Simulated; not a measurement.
In doubt: masses and optical values from hybrid runs of this build are listed as unsure (in some of the runs), which bears on the screening that GW takes from such a start.

The crystal is LaTaN2O (C2/m).

```yaml
crystal:
  lattice:
    - [3.98345, -4.03540, 0.00000]
    - [3.98345, 4.03540, 0.00000]
    - [-3.95767, 0.00000, 4.15007]
  atoms:
    - { symbol: La, position: [0.24957, 0.24957, 0.50691] }
    - { symbol: La, position: [0.75043, 0.75043, 0.49309] }
    - { symbol: Ta, position: [0.00000, 0.50000, 0.00000] }
    - { symbol: Ta, position: [0.50000, 0.00000, 0.00000] }
    - { symbol: N, position: [0.23120, 0.76880, 0.50000] }
    - { symbol: N, position: [0.32555, 0.32555, 0.03148] }
    - { symbol: N, position: [0.76880, 0.23120, 0.50000] }
    - { symbol: N, position: [0.67445, 0.67445, 0.96852] }
    - { symbol: O, position: [0.81089, 0.18911, 0.00000] }
    - { symbol: O, position: [0.18911, 0.81089, 0.00000] }
```

The cell and positions are those that the Materials Project relaxed with its own functionals (PBE, PBE+U or r2SCAN), kept fixed. Spin-orbit coupling is left out unless a run names it. PAW set soft_2, made with PBE.

Gaps computed with an electronic-structure code without a self-energy: HSE06 1.64 eV, r2SCAN 1.00 eV and PBE0 2.36 eV.

Question: What gap should G0W0 on HSE06 give (4×4×4 mesh, 731 empty bands, screening to 180 eV, default PAW files)?

About 1.64 eV: on its mesh the run moves the gap from 1.64 eV by −0.001 eV. A band edge moves to another state on the way. Among the scalar-relativistic levels given, HSE06 is nearest (+0.00 eV). Bands and cutoff are finite, so the gap is not at the basis limit. The miss can reach some tenths of an eV and take either sign; the mesh is an error of its own. Empty 4f levels lie among the conduction bands. Their place in the start is unsure; it enters the screening, and the edge itself where they lie low. The many-body steps are scalar-relativistic: spin-orbit coupling is not in them.

Measured cost of this study's runs, whether or not they are used above (LaTaN2O, 10 atoms), all on 1 × NVIDIA H100 80GB HBM3 (shared by up to 6 runs) with 3 threads of AMD EPYC 7R13 (Zen 3), shared host:

| run | level | k-mesh | cutoff | empty bands | screening cutoff | frequencies | wall time |
| --- | --- | --- | --- | --- | --- | --- | --- |
| SCF and bands | HSE06 | 4×4×4 | 420 eV | – | – | – | 41 s |
| SCF and bands | r2SCAN | 6×6×6 | 500 eV | – | – | – | 15 s |
| G0W0 | HSE06 | 4×4×4 | 420 eV | 731 | 180 eV | contour deformation | 4.2 min |
| SCF and bands | PBE0 | 4×4×4 | 420 eV | – | – | – | 73 s |

[Paths, hosts, dates, memory and timing lines, banners, echoed tables and standing remarks are left out of the program output.]

[Logs are printed without paths, hosts, clocks, repeated set-up lines and the standing remarks that a program may print on its own settings, such as how far it seeks lower states.]

[Runs of the session that timed out or met a known fault of the program may be left out.]

[Cells called generated may have been cut or substituted from an entry of the Crystallography Open Database or the Materials Project.]

[Hosts, paths, dates, database ids (printed as entryN), source tags and the programs' standing remarks are cut or masked in the printed files.]
